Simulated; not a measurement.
# The substitutional impurity Hf_B in BP (F-43m) at charge −1, part 2 of 2

Wanted: the geometry of Hf_B at charge −1 in BP (F-43m), and the states that it brings. We take a cell of 54 host atoms with 1 B taken out and 1 Hf put in.

Plane-wave PAW DFT, r2SCAN; relaxation and single points of a defect supercell at fixed charge in a uniform background.

So far: The structure; Relaxation, r2SCAN.

## 3. Single point on the relaxed structure

Level of this step: plane-wave PAW DFT, r2SCAN; single point of a charged defect supercell on the structure relaxed with r2SCAN; PAW set soft_1.

This run also reports how far each state near the gap is spread, and the spin density at the nuclei.

The input, qm1_M2.point/input.yaml:

```yaml
crystal:
  checkpoint: "../qm1_M2.relax.run"
  host: checkpoint
total_charge: -1
basis:
  ecutwfc: 500
  xc_grid: 2
hamiltonian:
  xc: r2scan
  pseudopotentials: { kind: paw, paw: { folder: soft_1 } }
kpoints:
  mp_grid: { grid: [2, 2, 2], shift: [0.5, 0.5, 0.5] }
magnetization:
  spin_polarized: true
  initial_magnetization: 2
  spin_locking: { lock_magnetization: hard }
scf:
  occupations: { method: fixed }
  max_iter: 60
output:
  forces: true
  eigenvalues: true
  charged_corrections:
    epsilon: 9.31
    static_epsilon: 9.42
    defect_position: [0.666667, 0.333333, 0.666667]
  eigenstates: { localisation: true }
  populations: true
  efg: {}
  band_densities: [{ bands: [v1, v1] }, { bands: [c1, c1] }]
  write_density: true
  write_potential: true
  volumetric_format: npy
  elf: true
checkpoint:
  read: "../qm1_M2.relax.run"
  write: "../qm1_M2.point.run"
  compress: false
  write_wavefunctions: false
  write_every: 100000
```

Command:

```
$ dft run input.yaml --threads 4 --pin off --max-ram 7536MiB --backend cpu --events-out ev --progress --plain --runs-dir out
```

Numbers of over 12 decimals in the logs are rounded to 6 here.

The program printed:

```text
[...]
crystal.checkpoint: the structure is that of <dir>, a `relax` run, at its step 8: its result, under r2scan at a charge of -1 e; 54 atoms read, 0 with a starting moment; crystal.structure_sha256 for this input is
Hf: output.efg is read without spin–orbit coupling, which moves field gradients at and beside such atoms by some per cent and up to a factor of two; PAW files take it under magnetization.noncollinear and magnetization.spin_orbit
[...]
Crystal: 54 atoms, lattice volume = 630.129 Å³
Basis set: ecut = 500 eV, 16049 PW (Γ), exchange–correlation on 144×144×144 points (8 copies of the dense FFT grid, shifted against one another)
Bands: 175, of which v1, the nominal top of the filled ones, is band 120 counted from 1 (119 counted from 0)
Symmetry: 1 space group operations
[...]
k-points: 4 of 8 (time reversal used)
[...]
Stability of the state it starts from, as read at its close in the collinear treatment: not read, because the mixer in use, unlike msr1, does not test its closes by its own steps (another_mixer); its run was given moments
Starting moments: Σ|m| = 2 μB on 54 of 54 sites; this step starts from the density that it was given
[...]
SCF iter   1: F=—  HF=-40310.144898 eV  |F-HF|=—  |Δ(HF+E_count)|=         —  Δρ=1.26e-6 (↑1.24e-6 ↓1.26e-6)  dr2=1.72e-8  dr2_τ=1.66e-10  dr2_m=2.95e-11  M=2.000 μB ∫|m|=2.024 μB  β_m=1.20  ethr=2.27e-11  ⟨swp⟩=3.0  Hψ=3312  notcnv=0
[...]
SCF iter   2: F=-40310.144898 eV  HF=-40310.144898 eV  |F-HF|=7.29e-9  |Δ(HF+E_count)|=   5.75e-9  Δρ=9.38e-7 (↑9.35e-7 ↓9.38e-7)  dr2=1.02e-8  dr2_τ=8.74e-11  dr2_m=1.56e-11  M=2.000 μB ∫|m|=2.024 μB  ethr=7.17e-12  ⟨swp⟩=8.4  Hψ=5962  notcnv=0
SCF 1 converged in 2 iterations: F = -40310.144898 eV  dr2 = 1.02e-8
[...]
this state was not tested for a lower state beside it, because the mixer in use, unlike msr1, does not test its closes by its own steps (another_mixer; see scf.mixing.algorithm and scf.lower_state_search)
SCF converged after 2 iterations
Magnetization: 2.0000 μB (121.0000 up, 119.0000 down)
Absolute magnetization: 2.0339 μB (∫|ρ↑−ρ↓|, with the PAW one-centre terms)
[...]
Per-site moments (μB) at R_I (Å): [(0.00343044, 0.809191), (0.00978547, 0.793021), (0.00404089, 0.808347), [... 51 left out ...]
Free energy (F): -40310.144898 eV
[...]
Internal energy: -40310.144898 eV  (E = F + TS)
E sigma→0 (E₀):  -40310.144898 eV
Fermi energy:    11.545555 (↑ 11.656028, ↓ 9.680872) eV
[...]
--- Forces (eV/Å), atoms counted from 1 ---
  atom   1  B      0.00080334    -0.00453201    -0.00193196
  atom   2  P      0.00157886    -0.00152745     0.00352307
  [... 2 atoms left out ...]
  atom   5  B     -0.00260566     0.00116740     0.00839612
  [... 16 atoms left out ...]
  atom  22  P     -0.00120275    -0.00390513    -0.00223917
  [... 1 atom left out ...]
  atom  24  P     -0.00332100    -0.00418926    -0.00371476
  atom  25  B      0.00212075     0.00594404    -0.00209790
  [... 2 atoms left out ...]
  atom  28  P     -0.00124519     0.00257270     0.00084401
  [... 6 atoms left out ...]
  atom  35  B      0.00145152    -0.00230381     0.00382087
  [... 1 atom left out ...]
  atom  37  B      0.00862261     0.00249402    -0.00222757
  [... 2 atoms left out ...]
  atom  40  P     -0.00058081    -0.00124368    -0.00457309
  [... 6 atoms left out ...]
  atom  47  Hf     0.00073779    -0.00189784     0.00552620
  [... 3 atoms left out ...]
  atom  51  B      0.00491346    -0.00375292     0.00339009
  [... 3 atoms left out ...]
  max |Σ_I F_I| component: 2.66e-3 eV/Å
--- PAW observables at the nuclei: V_zz in 10²¹ V/m², potentials from the cell's mean, atoms counted from 1 ---
  [... 8 lines on atoms farther from the defect left out ...]
  atom   5  B  V_zz =    -0.207944   η = 0.6140   by run symmetry: allowed
            electrostatic potential = -326.568820 V   contact ρ = 485.179623 e/Å³   contact ρ_s (e/Å³): all electrons +0.180305, valence +0.170712
  [... 32 lines on atoms farther from the defect left out ...]
  atom  22  P  V_zz =    -9.519186   η = 0.0071   by run symmetry: allowed
[...]
atom  24  P  V_zz =    -9.214764   η = 0.0431   by run symmetry: allowed
[...]
atom  25  B  V_zz =    -0.222015   η = 0.6444   by run symmetry: allowed
[...]
atom  28  P  V_zz =    -9.014494   η = 0.0338   by run symmetry: allowed
[...]
atom  35  B  V_zz =    -0.207139   η = 0.5553   by run symmetry: allowed
[...]
atom  37  B  V_zz =    -0.214128   η = 0.6516   by run symmetry: allowed
[...]
atom  40  P  V_zz =    -9.118650   η = 0.0402   by run symmetry: allowed
[...]
atom  47  Hf V_zz =    -6.591590   η = 0.1071   by run symmetry: allowed
[...]
atom  51  B  V_zz =    -0.212082   η = 0.5570   by run symmetry: allowed
[...]
--- Charged-cell corrections in eV (Makov–Payne, q = -1.000 e, ε = 9.310 of the electrons, 9.420 with the ions) ---
[...]
E_corr1          = +0.260537  (monopole, q²α_M/2εL)
  F Makov-Payne    = n/a  (the rows are of the electrons' constant alone; dft place-levels tells what screens the charge)
[...]
--- Band table (eV; the first three rows and the last of 8) ---
[...]
[... further k-points left out ...]
--- Löwdin populations: 54 sites ---
  site symbol       q [e]    m [muB]
     0      B      3.6511     0.0118
     1      P      4.2741     0.0284
  [... 2 atoms left out ...]
     4      B      3.6748     0.0305
  [... 16 atoms left out ...]
    21      P      4.5447    -0.0006
  [... 1 atom left out ...]
    23      P      4.5558     0.0049
    24      B      3.6753     0.0301
  [... 2 atoms left out ...]
    27      P      4.5543     0.0047
  [... 6 atoms left out ...]
    34      B      3.6747     0.0298
  [... 1 atom left out ...]
    36      B      3.6750     0.0305
  [... 2 atoms left out ...]
    39      P      4.5551     0.0047
  [... 6 atoms left out ...]
    46     Hf     25.6199     0.7667
  [... 3 atoms left out ...]
    50      B      3.6751     0.0295
  [... 3 atoms left out ...]
  spilling = 0.008593 (of n_electrons = 240.000000)
--- Band densities, each state counted as filled ---
  window                                       electrons  max residual (eV)  cut levels
  bands: [v1, v1]                    1.000000 + 1.000000             4.4e-5           0
  bands: [c1, c1]                    1.000000 + 1.000000             4.8e-5           0
```

Wall time 1.8 min (4 threads of Arm Neoverse N1, shared host); peak memory 3.2 GiB.

States next to the filling edge at the first k-point, on the run's own zero (eigenstates.tsv). The participation number counts the atoms that a state is spread over, of 54; bands count from 0.

| spin | band | energy (eV) | occupation | participation | largest share on | share |
| --- | --- | --- | --- | --- | --- | --- |
| down | 113 | 8.425 | 1.00 | 39.3 | P22 | 0.06 |
| down | 114 | 8.938 | 1.00 | 31.6 | P28 | 0.10 |
| down | 115 | 8.953 | 1.00 | 32.3 | P24 | 0.09 |
| down | 116 | 9.319 | 1.00 | 12.3 | P22 | 0.21 |
| down | 117 | 9.614 | 1.00 | 31.4 | Hf47 | 0.10 |
| down | 118 | 9.628 | 1.00 | 30.0 | Hf47 | 0.11 |
| down | 119 | 11.435 | 0.00 | 23.5 | Hf47 | 0.16 |
| down | 120 | 11.443 | 0.00 | 24.6 | Hf47 | 0.16 |
| down | 121 | 11.654 | 0.00 | 48.3 | P22 | 0.05 |
| down | 122 | 11.916 | 0.00 | 42.8 | Hf47 | 0.06 |
| down | 123 | 11.921 | 0.00 | 43.3 | Hf47 | 0.06 |
| up | 115 | 8.893 | 1.00 | 30.8 | P24 | 0.09 |
| up | 116 | 9.209 | 1.00 | 13.5 | P22 | 0.19 |
| up | 117 | 9.548 | 1.00 | 35.4 | Hf47 | 0.10 |
| up | 118 | 9.559 | 1.00 | 34.0 | Hf47 | 0.10 |
| up | 119 | 11.065 | 1.00 | 8.5 | Hf47 | 0.32 |
| up | 120 | 11.069 | 1.00 | 8.6 | Hf47 | 0.32 |
| up | 121 | 11.580 | 0.00 | 47.3 | P22 | 0.05 |
| up | 122 | 11.771 | 0.00 | 42.5 | Hf47 | 0.07 |
| up | 123 | 11.773 | 0.00 | 42.2 | Hf47 | 0.07 |
| up | 124 | 11.906 | 0.00 | 45.1 | P42 | 0.04 |
| up | 125 | 11.911 | 0.00 | 45.0 | P46 | 0.04 |

Under r2SCAN at the first k-point of a 2×2×2 shifted mesh, the highest filled state is spin up, spread over 9 of 54 atoms, and the lowest empty one, 0.37 eV above it, is spin down, spread over 23 of 54 atoms.

Löwdin populations of the atoms near the centre, and their excess over far atoms of the same element, which can also hold differences between inequivalent host sites (the log counts sites from 0):

| atom | distance from the centre (Å) | electrons | excess |
| --- | --- | --- | --- |
| Hf47 | 0.08 | 25.620 | - |
| P28 | 2.29 | 4.554 | 0.262 |
| P40 | 2.31 | 4.555 | 0.263 |
| P24 | 2.31 | 4.556 | 0.264 |
| P22 | 2.39 | 4.545 | 0.253 |
| B35 | 3.25 | 3.675 | 0.022 |
| B25 | 3.25 | 3.675 | 0.023 |
| B37 | 3.25 | 3.675 | 0.023 |

The largest moments in the atoms' spheres: Hf47 0.25, B53 0.02, B11 0.02, B43 0.02, B45 0.02, B29 0.01 μB.

Isotropic hyperfine couplings from the contact spin densities (Fermi contact term with core polarisation, no dipolar part), the largest:

| atom | isotope | distance from the centre (Å) | contact spin density (e/Å³) | A (MHz) |
| --- | --- | --- | --- | --- |
| P32 | 31P | 4.94 | 0.506 | 67.9 |
| P16 | 31P | 4.94 | 0.506 | 67.9 |
| P2 | 31P | 4.94 | 0.503 | 67.5 |
| P34 | 31P | 4.93 | 0.394 | 52.9 |
| P48 | 31P | 5.89 | 0.389 | 52.2 |
| P4 | 31P | 4.94 | 0.387 | 52.0 |
| P20 | 31P | 4.93 | 0.384 | 51.5 |
| P46 | 31P | 3.77 | 0.342 | 46.0 |
| Hf47 | 177Hf | 0.08 | 3.41 | 45.9 |
| P30 | 31P | 3.76 | 0.339 | 45.5 |

Spin density in the ac plane at fractional y = 0.333, through the centre, with atoms of B and Hf within 0.45 Å of it.

Ten even steps from '0' (-0.002 e/Å³) to '9' (0.054 e/Å³), each cell a mean:
```
000000000121000012211000000
000000000111000000111000000
000000000000001210000000000
000000000000112332100000000
000000000001123455321100000
000000000101124688642110000
100000001111124668774210111
100011000121024756677420012
200011100131013697579631012
210001100122002489658642001
111001100011101245655432100
000001100000100112333321000
000000000000000000112210000
110000000000001111011110001
210000000000000123211000012
110000000000000011111000011
000000000000000000001000000
000001000000000000000000000
000001100000001111000000000
000001100000001111100000000
000000000000000000000000000
000000000000000000000000000
110000000111000110000000000
010000000121000122110000000
```
Columns run along a (9.6 Å), rows up along c (9.6 Å). Atoms in or near the plane, at fractional coordinates: B at (0.00, 0.00), B at (0.00, 0.33), B at (0.00, 0.67), B at (0.33, 0.00), B at (0.33, 0.33), B at (0.33, 0.67), B at (0.67, 0.00), B at (0.67, 0.33), Hf at (0.66, 0.66).

Electrostatic potential energy in the ac plane at fractional y = 0.333, through the centre, with atoms of B and Hf within 0.45 Å of it. With pseudopotentials it is smooth inside the atoms' cores, unlike the true potential.

Ten even steps from '0' (-31 eV) to '9' (12 eV), each cell a mean:
```
005877772016765673005877772
547863467657864478657863467
889873147899986578999873147
999986447999998889999986447
999999778999998878999999878
899999877899997544689999877
269999731379997422247999851
027999830038998524425899850
005876762017898733423788873
546753467557877864223687677
888862147888865687656787546
899986447999975579988898655
899999778999997789999999877
899999877899999877899999987
379999841379999842479999852
027999840027999840038999840
005877772006877762005877772
446763467547863367436863467
888862147889863137888873147
999986447999986347999986447
999999778999999778999999878
899999877899999877899999877
379999731379999841269999841
027999830028888840017999840
```
Columns run along a (9.6 Å; values clipped at the 3rd and 97th percentile), rows up along c (9.6 Å). Atoms in or near the plane, at fractional coordinates: B at (0.00, 0.00), B at (0.00, 0.33), B at (0.00, 0.67), B at (0.33, 0.00), B at (0.33, 0.33), B at (0.33, 0.67), B at (0.67, 0.00), B at (0.67, 0.33), Hf at (0.66, 0.66).

ELF in the ac plane at fractional y = 0.333, through the centre, with atoms of B and Hf within 0.45 Å of it. It is the smooth field of the valence electrons, not physical close to the nuclei.

Ten even steps from '0' (0.03) to '9' (0.89), each cell a mean:
```
038987995138976896138987996
658996799657886688658996799
755886578754678887645886578
532357777531357887522367777
620026999620012344210026999
741014799741001344310013799
454224554553101688851013554
037756750036432489984145651
128987995138875358996367786
757996799558988745885378889
865786578647876873343268767
642357787523565786210147766
741026999620246887410025788
851003799730025898631013689
553113554453113565443223555
036546751037645650037656751
028987995138987895028987995
648996799648997799648996799
756886478755886478856886578
532467777522357777632367777
620026998510025899620026999
731014899731013699841003799
453213554455434554454213554
037656750048767861037656750
```
Columns run along a (9.6 Å), rows up along c (9.6 Å). Atoms in or near the plane, at fractional coordinates: B at (0.00, 0.00), B at (0.00, 0.33), B at (0.00, 0.67), B at (0.33, 0.00), B at (0.33, 0.33), B at (0.33, 0.67), B at (0.67, 0.00), B at (0.67, 0.33), Hf at (0.66, 0.66).

From the caveats of place-levels on the r2SCAN run of this state at a 2×2×2 shifted mesh, each cut to its opening words:

- charge −1 (2 μB): it parts from the run at its places by a charge that spreads by about 1.9 Å along one vector (1.4 Å or more is wide), by its potential at epsilon 9.31, taken [...]
- charge −1 (2 μB): its alignment with the host at atomic sites is doubtful: the mean over the far sites moves by +0.0756 eV from their farther parts to their nearer, more than [...]
- charge −1 (2 μB): its moments are held at its close (magnetization.spin_locking), by a field of 0.109 eV a Bohr magneton, and its energy and levels are of the state that this [...]
- charge −1 (2 μB): filled levels lie above empty ones at the fixed electron count
- charge −1 (2 μB): flagged: stability check not made

## 4. Summary of results

```json
{
 "charge": "−1",
 "total moment": "2.00 μB, locked in the input",
 "energy over the lowest state of this charge, uncorrected": "0.77 eV",
 "energy gained in the first finished relaxation of this state as set up": "8.22 eV, from the randomly displaced start",
 "largest displacement from the ideal sites": "0.42 Å",
 "neighbours of Hf47": "P 2.31, P 2.33, P 2.33, P 2.33, B 3.19, B 3.20, B 3.21, B 3.24, B 3.24, B 3.25 Å",
 "correction by place-levels, image charge and alignment (r2SCAN)": "-0.37 eV",
 "move of Hf47 off its site": "0.08 Å",
 "highest filled state at the first k-point": "spin up, spread over 9 of 54 atoms",
 "lowest empty state at the first k-point": "0.37 eV above it, spin down, spread over 23 of 54 atoms",
 "largest contact hyperfine coupling": "68 MHz (31P, P32)"
}
```

**Reading.** At charge −1 the cell relaxes by 8.22 eV from its start (a figure that depends in part on that start) in its first finished relaxation; after the last one (r2SCAN) atoms stand up to 0.42 Å from the ideal sites; at the first k-point the highest filled state is spread over 9 of 54 atoms and the lowest empty one lies 0.37 eV above it. place-levels (r2SCAN) holds charge −1 at 0 μB (lowest) and 2 μB (0.75 eV over the lowest), and puts (0/−1) at 1.29 eV above the valence top, with a gap of 1.41 eV. Another run of this charge, with another spin or start, lies 0.77 eV lower under r2SCAN at a 2×2×2 shifted mesh, so this is not the ground state. The energy fell by 8.218 eV from the randomly displaced start; against the sites as typed, P22 ends farthest off, by 0.42 Å, once the mean shift is taken out. Keep in mind: r2SCAN makes the gap too small and tends to spread out bound carriers; spin–orbit coupling, which can matter with heavy atoms, is left out.

[Logs are printed without paths, hosts, clocks, repeated set-up lines and the standing remarks that a program may print on its own settings, such as how far it seeks lower states.]

[Hosts, paths, dates, database ids (printed as entryN), source tags and the programs' standing remarks are cut or masked in the printed files.]

[A defect's name tells the site on which it was built; relaxed atoms can leave that site.]

[For some hosts the program warned that the k-mesh of the response run may be too coarse for force constants and the static dielectric constant; such warnings are not shown here.]
